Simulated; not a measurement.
**BAs: what the settings do to the optical spectrum**

How far do the settings move the optical read-outs of BAs?

Calculated with an electronic-structure code; DFT, PBE, plane-wave PAW, default files, scalar-relativistic, independent-particle optical response without local fields.

In doubt: masses and optical values from hybrid runs of this build are listed as unsure, which bears on optical spectra.

## Step 1: Set-up

It takes space group F-43m (No. 216, cubic). Conventional cell: a = 4.777 Å, b = 4.777 Å, c = 4.777 Å, α = 90.00°, β = 90.00°, γ = 90.00°. As has 4 B at 2.07 Å nearest. B has 4 As at 2.07 Å nearest. Farther neighbours are not listed.

As a file:

```cif
data_structure
_symmetry_space_group_name_H-M 'F-43m'
_symmetry_Int_Tables_number 216
_cell_length_a 4.7770
_cell_length_b 4.7770
_cell_length_c 4.7770
_cell_angle_alpha 90.000
_cell_angle_beta 90.000
_cell_angle_gamma 90.000
_cell_volume 109.01
loop_
_atom_site_label
_atom_site_type_symbol
_atom_site_symmetry_multiplicity
_atom_site_Wyckoff_symbol
_atom_site_fract_x
_atom_site_fract_y
_atom_site_fract_z
_atom_site_occupancy
As1 As 4 c 0.25000 0.25000 0.25000 1
B1 B 4 a 0.00000 0.00000 0.00000 1
```

## Step 2: Spectrum

With the density converged, the vertical transitions are summed over the zone.

Contents of input.yaml:

```yaml
crystal:
  lattice:
    - [0.0, 2.3885, 2.3885]
    - [2.3885, 0.0, 2.3885]
    - [2.3885, 2.3885, 0.0]
  atoms:
    - { symbol: As, position: [0.75, 0.75, 0.75] }
    - { symbol: B, position: [0.0, 0.0, 0.0] }
kpoints:
  mp_grid: { grid: [8, 8, 8] }
scf:
  occupations: { method: fixed }
hamiltonian:
  xc: pbe
  pseudopotentials: { kind: paw }
output:
  optics:
    e_range: [0, 20]
    de: 0.05
    sigma: 0.1
    nscf_kmesh: { grid: [12, 12, 12] }
    bands: { spectra_wanted_up_to: 20 }
```

On the command line:

```
dft run input.yaml --threads 4 --pin off --max-ram 8192MiB --backend cpu --events-out ev --progress --plain --runs-dir out
```

Numbers of over 12 decimals in the logs are rounded to 6 here.

Output:

```text
[...]
Crystal: 2 atoms, lattice volume = 27.252 Å³
Basis set: ecut = 420 eV, 531 PW (Γ)
Bands: 13, of which v1, the nominal top of the filled ones, is band 9 counted from 1 (8 counted from 0)
[...]
Space group: F-43m (ITA 216), of the structure as read, at distance tolerance 3.0e-5 Å
k-points: 29 of 512 (time reversal used)
[...]
preconditioner: auto → none  [insulator: Δε(μ)=1.198 eV  Ē_g=12.415 eV  n_scr=8 (ndim 8)  ℏωp=20.1 eV  f_vac=0.001  ε∞_Penn≈3.6]
[...]
SCF 1 converged in 8 iterations: F = -5012.098094 eV  dr2 = 4.41e-12
[...]
SCF converged after 8 iterations
Free energy (F): -5012.098094 eV
[...]
Fermi energy:    11.126702 eV
[...]
(head of the table of spectra)
# eps_inf(xx yy zz) = 10.100309 10.100309 10.100309
# eps_inf_bands = all
# eps_inf_summed_bands(xx yy zz) = 10.061796 10.061796 10.061796
# eps_inf_completed(xx yy zz) = 10.100309 10.100309 10.100309
# k_sum = mesh_cells
# eps2_relative_error = 0.0019
# eps_inf_relative_error = 0.0037
# f_sum_n_eff(xx yy zz) = 8.541911 8.541911 8.541911 of n_electrons = 18.000000
# f_sum_n_eff_momentum_only(xx yy zz) = 8.291066 8.291066 8.291066
# n_bands = 25
# n_bands_set_by = photon_energy
# valid_up_to_ev = 30.975114
# evaluated_top_ev = 73.150000
# all_electron_strengths = true
# band_completion = completed
# lanczos_steps = 6
# wanted_up_to_ev = 20.000000
# change_inside_cells = 0.0001 (estimated)
```

Wall time 5.5 s (4 threads of Arm Neoverse V2, shared host); peak memory 0.59 GiB; 20 s of CPU time.

Read-outs, printed or worked out from the files:

```
electronic dielectric constant ε∞, mean over x, y and z (by symmetry where fewer were run)                                                          : 10.10
absorption onset, first axis (α over 10⁴ cm⁻¹, or the direct gap if that lies higher)                                                               : 3.281 eV
main peak of Im epsilon, first axis                                                                                                                 : 5.589 eV
photocurrent from vertical transitions in a film 500 nm thick on a perfect mirror (two passes), AM1.5G, no front reflection, all carriers collected : 0.8648 mA/cm²
least direct gap on the mesh                                                                                                                        : 3.281 eV
bands summed                                                                                                                                        : 25
spectra valid up to                                                                                                                                 : 30.98 eV
program's estimate of the k-sum error in Im epsilon                                                                                                 : 0.19 %
electrons in the f-sum                                                                                                                              : 8.542
```

The Im ε, any direction has structure finer than the step of the table below, so its rows give means over 1 eV, whole bins alone (the curve runs from 0 to 20 eV). Peaks (eV: height): 5.6: 48.4.

Im ε, any direction against photon energy; means over each step:

```tsv
photon energy (eV)	Im ε, any direction
2	0
3	0.638
4	8.85
5	19.8
6	24.7
7	11.8
8	6.09
9	3.49
10	2.22
11	1.76
12	1.36
13	1.15
14	0.886
15	0.731
16	0.546
17	0.488
18	0.414
19	0.384
```

## Step 3: Base functional on a coarse mesh, 8×8×8

A hybrid is affordable only on a coarse mesh and without interpolation, so the base functional is run as a yardstick in that way too.

input.yaml, the sections that differ from step 2:

```yaml
kpoints:
  mp_grid: { grid: [6, 6, 6] }
scf:
  occupations: { method: fixed }
  n_extra_bands: 12
output:
  optics:
    e_range: [0, 15]
    de: 0.05
    sigma: 0.2
    nscf_kmesh: { grid: [8, 8, 8] }
    kdotp_interpolation: "off"
    bands: scf
# crystal, hamiltonian: as in step 2
```

Output:

```text
[...]
Crystal: 2 atoms, lattice volume = 27.252 Å³
Basis set: ecut = 420 eV, 531 PW (Γ)
Bands: 21, of which v1, the nominal top of the filled ones, is band 9 counted from 1 (8 counted from 0)
[...]
k-points: 16 of 216 (time reversal used)
[...]
SCF 1 converged in 8 iterations: F = -5012.081585 eV  dr2 = 1.06e-12
[...]
SCF converged after 8 iterations
Free energy (F): -5012.081585 eV
[...]
Fermi energy:    11.131861 eV
[...]
(head of the table of spectra)
# eps_inf(xx yy zz) = 10.486045 10.486045 10.486045
# eps_inf_bands = summed_by_request
# eps_inf_summed_bands(xx yy zz) = 10.486045 10.486045 10.486045
# k_sum = mesh_points (output.optics.kdotp_interpolation: off)
# eps_inf_relative_error = 0.0678
# f_sum_n_eff(xx yy zz) = 8.298695 8.298695 8.298695 of n_electrons = 18.000000
# f_sum_n_eff_momentum_only(xx yy zz) = 8.265328 8.265328 8.265328
# n_bands = 21
# valid_up_to_ev = 24.854756
# evaluated_top_ev = 66.650000
# all_electron_strengths = true
```

Wall time 1.1 s (4 threads); peak memory 0.27 GiB.

Read-outs, printed or worked out from the files:

* electronic dielectric constant ε∞, mean over x, y and z (by symmetry where fewer were run): 10.49
* least direct gap on the mesh: 3.278 eV
* bands summed: 21
* spectra valid up to: 24.85 eV
* electrons in the f-sum: 8.299

The sum runs over mesh points 0.28 Å⁻¹ apart with no interpolation, so peaks are partly noise of the mesh and static values carry its error.

The runs together. The Im ε by photon energy; read off at these points:

```tsv
photon energy (eV)	base run	base functional on a coarse mesh, 8×8×8
2.50	0	0
3.00	0	0.401
3.50	3.90	2.25
4.00	8.65	6.78
4.35	12.6	25.6
4.50	15.0	20.8
5.00	17.8	16.1
5.50	40.0	56.9
5.60	48.4	49.3
6.00	19.5	5.22
6.50	14.7	14.1
7.00	11.2	7.33
7.50	8.46	13.4
8.00	5.96	10.9
8.50	4.45	6.76
9.00	3.43	1.52
9.50	2.73	1.37
10.00	2.23	1.43
10.50	1.73	1.19
11.00	1.92	1.96
11.50	1.58	2.33
12.00	1.32	1.41
12.50	1.24	2.39
13.00	1.17	0.342
13.50	1.01	1.05
14.00	0.880	1.09
14.50	0.798	0.663
15.00	0.744	1.25
15.50	0.638	-
16.00	0.527	-
16.50	0.516	-
17.00	0.499	-
17.50	0.438	-
18.00	0.404	-
18.50	0.398	-
19.00	0.380	-
19.50	0.359	-
20.00	0.270	-
```

ε∞ goes from 10.1 to 10.5 and the least direct gap stays at 3.28 eV, in 19 % of the base run's time. The lines are 0.2 eV wide here and 0.1 eV there, which moves peaks by itself. This run lacks the estimate for the higher bands; the summed bands alone gave 10.1 in the other.

## Step 4: Hybrid HSE06

With a share of exact exchange the empty bands move up; the electron-hole attraction is still left out at this level.

This step: DFT, HSE06, plane-wave PAW, default files, scalar-relativistic, independent-particle optical response without local fields.

input.yaml, as its differences from that of step 3:

```diff
@@ -14,3 +14,3 @@
 hamiltonian:
-  xc: pbe
+  xc: hse06
   pseudopotentials: { kind: paw }
@@ -22,3 +22,2 @@
     nscf_kmesh: { grid: [8, 8, 8] }
-    kdotp_interpolation: "off"
     bands: scf
```

Output:

```text
[...]
Crystal: 2 atoms, lattice volume = 27.252 Å³
Basis set: ecut = 420 eV, 531 PW (Γ)
Bands: 21, of which v1, the nominal top of the filled ones, is band 9 counted from 1 (8 counted from 0)
[...]
k-points: 16 of 216 (time reversal used)
[...]
SCF 4 converged in 4 iterations: F = -5013.475669 eV  dr2 = 2.96e-13
[...]
Free energy (F): -5013.475669 eV
[...]
Fermi energy:    10.743506 eV
[...]
(head of the table of spectra)
# eps_inf(xx yy zz) = 8.391300 8.391300 8.391300
# eps_inf_bands = summed_by_request
# eps_inf_summed_bands(xx yy zz) = 8.391300 8.391300 8.391300
# k_sum = mesh_points (a hybrid's exchange is known at the k-points alone)
# f_sum_n_eff(xx yy zz) = 9.277499 9.277499 9.277499 of n_electrons = 18.000000
# f_sum_n_eff_momentum_only(xx yy zz) = 7.301398 7.301398 7.301398
# n_bands = 21
# valid_up_to_ev = 13.744430
# evaluated_top_ev = 72.100000
# all_electron_strengths = true
```

Elapsed: 4.6 min, on 4 threads; peak memory 0.9 GiB.

Read-outs, printed or worked out from the files:

| Quantity | Value |
| --- | --- |
| electronic dielectric constant ε∞, mean over x, y and z (by symmetry where fewer were run) | 8.391 |
| least direct gap on the mesh | 4.118 eV |
| spectra valid up to | 13.74 eV |
| electrons in the f-sum | 9.277 |

The sum runs over mesh points 0.28 Å⁻¹ apart with no interpolation, so peaks are partly noise of the mesh and static values carry its error.

The runs together. The Im ε by photon energy; read off at these points:

```tsv
photon energy (eV)	yardstick	hybrid HSE06
2.50	0	0
3.00	0.401	0
3.50	2.25	1.7e-4
4.00	6.78	1.63
4.35	25.6	1.49
4.50	20.8	4.10
5.00	16.1	5.55
5.50	56.9	16.2
6.00	5.22	14.5
6.50	14.1	48.9
7.00	7.33	4.95
7.50	13.4	9.38
7.75	17.3	12.7
8.00	10.9	6.55
8.50	6.76	11.0
9.00	1.52	17.2
9.50	1.37	5.89
10.00	1.43	2.62
10.50	1.19	1.43
11.00	1.96	1.56
11.50	2.33	1.07
12.00	1.41	1.20
12.50	2.39	2.35
13.00	0.342	2.16
13.50	1.05	1.34
14.00	1.09	-
14.50	0.663	-
15.00	1.25	-
```

Against “base functional on a coarse mesh, 8×8×8”: ε∞ goes from 10.5 to 8.39 and the least direct gap goes from 3.28 to 4.12 eV, at 263 times that run's time.

## Step 5: Functional r2SCAN

The geometry of step 2 again, with the functional and the cutoff changed.

Total energies of two functionals don't compare. The cutoff isn't typed and follows the default for these files.

One rung up from the GGA: a meta-GGA.

This step: DFT, r2SCAN, plane-wave PAW, default files, scalar-relativistic, independent-particle optical response without local fields.

Contents of input.yaml:

```yaml
crystal:
  lattice:
    - [0.0, 2.3885, 2.3885]
    - [2.3885, 0.0, 2.3885]
    - [2.3885, 2.3885, 0.0]
  atoms:
    - { symbol: As, position: [0.75, 0.75, 0.75] }
    - { symbol: B, position: [0.0, 0.0, 0.0] }
kpoints:
  mp_grid: { grid: [8, 8, 8] }
scf:
  occupations: { method: fixed }
hamiltonian:
  xc: r2scan
  pseudopotentials: { kind: paw }
output:
  optics:
    e_range: [0, 20]
    de: 0.05
    sigma: 0.1
    nscf_kmesh: { grid: [12, 12, 12] }
    bands: { spectra_wanted_up_to: 20 }
```

Output:

```text
[...]
Crystal: 2 atoms, lattice volume = 27.252 Å³
Basis set: ecut = 500 eV, 701 PW (Γ), exchange–correlation on 100×100×100 points (64 copies of the dense FFT grid, shifted against one another)
Bands: 13, of which v1, the nominal top of the filled ones, is band 9 counted from 1 (8 counted from 0)
[...]
k-points: 29 of 512 (time reversal used)
[...]
SCF 1 converged in 9 iterations: F = -5021.339366 eV  dr2 = 3.29e-14
[...]
SCF converged after 9 iterations
Free energy (F): -5021.339366 eV
[...]
Fermi energy:    11.038714 eV
[...]
(head of the table of spectra)
# eps_inf(xx yy zz) = 9.313831 9.313831 9.313831
# eps_inf_bands = all
# eps_inf_summed_bands(xx yy zz) = 9.276409 9.276409 9.276409
# eps_inf_completed(xx yy zz) = 9.313831 9.313831 9.313831
# k_sum = mesh_cells
# eps2_relative_error = 0.0018
# eps_inf_relative_error = 0.0037
# f_sum_n_eff(xx yy zz) = 8.981333 8.981333 8.981333 of n_electrons = 18.000000
# f_sum_n_eff_momentum_only(xx yy zz) = 7.877643 7.877643 7.877643
# n_bands = 25
# n_bands_set_by = photon_energy
# valid_up_to_ev = 32.630679
# evaluated_top_ev = 75.700000
# all_electron_strengths = true
# band_completion = completed
# lanczos_steps = 6
# wanted_up_to_ev = 20.000000
# change_inside_cells = 0.0000 (estimated)
```

Wall time 9.5 s (4 threads); peak memory 0.67 GiB.

Numbers from this step:

* electronic dielectric constant ε∞, mean over x, y and z (by symmetry where fewer were run): 9.314
* absorption onset, first axis (α over 10⁴ cm⁻¹, or the direct gap if that lies higher): 3.442 eV
* main peak of Im epsilon, first axis: 6.022 eV
* photocurrent from vertical transitions in a film 500 nm thick on a perfect mirror (two passes), AM1.5G, no front reflection, all carriers collected: 0.5289 mA/cm²
* least direct gap on the mesh: 3.442 eV
* bands summed: 25
* spectra valid up to: 32.63 eV
* program's estimate of the k-sum error in Im epsilon: 0.18 %
* electrons in the f-sum: 8.981

The Im ε has structure finer than the step of the table below, so its rows give means over 0.5 eV, whole bins alone (the curve runs from 0 to 20 eV). Peaks (eV: height): base run 5.60: 48.4; functional r2SCAN 6.00: 45.1.

The runs together. The Im ε by photon energy; means over each step:

```tsv
photon energy (eV)	base run	functional r2SCAN
2.5	0	0
3.0	0.0618	1.8e-4
3.5	3.71	1.52
4.0	8.68	5.21
4.5	14.6	9.24
5.0	18.0	14.3
5.5	34.8	17.4
6.0	20.7	33.7
6.5	14.8	18.1
7.0	11.5	14.0
7.5	8.54	10.4
8.0	5.98	8.07
8.5	4.47	5.73
9.0	3.44	4.35
9.5	2.74	3.38
10.0	2.22	2.71
10.5	1.75	2.22
11.0	1.85	1.81
11.5	1.59	1.83
12.0	1.33	1.65
12.5	1.24	1.35
13.0	1.17	1.23
13.5	1.01	1.18
14.0	0.881	1.04
14.5	0.797	0.893
15.0	0.741	0.805
15.5	0.641	0.726
16.0	0.531	0.674
16.5	0.506	0.586
17.0	0.496	0.479
17.5	0.444	0.467
18.0	0.410	0.460
18.5	0.400	0.410
19.0	0.384	0.384
19.5	0.355	0.367
```

ε∞ goes from 10.1 to 9.31, the least direct gap goes from 3.28 to 3.44 eV, the onset goes from 3.28 to 3.44 eV and the main peak goes from 5.59 to 6.02 eV, at 1.7 times the base run's time.

[end of part 1 of 2]

[Logs are printed without paths, hosts, clocks, repeated set-up lines and the standing remarks that a program may print on its own settings, such as how far it seeks lower states.]

[Hosts, paths, dates, database ids (printed as entryN), source tags and the programs' standing remarks are cut or masked in the printed files.]
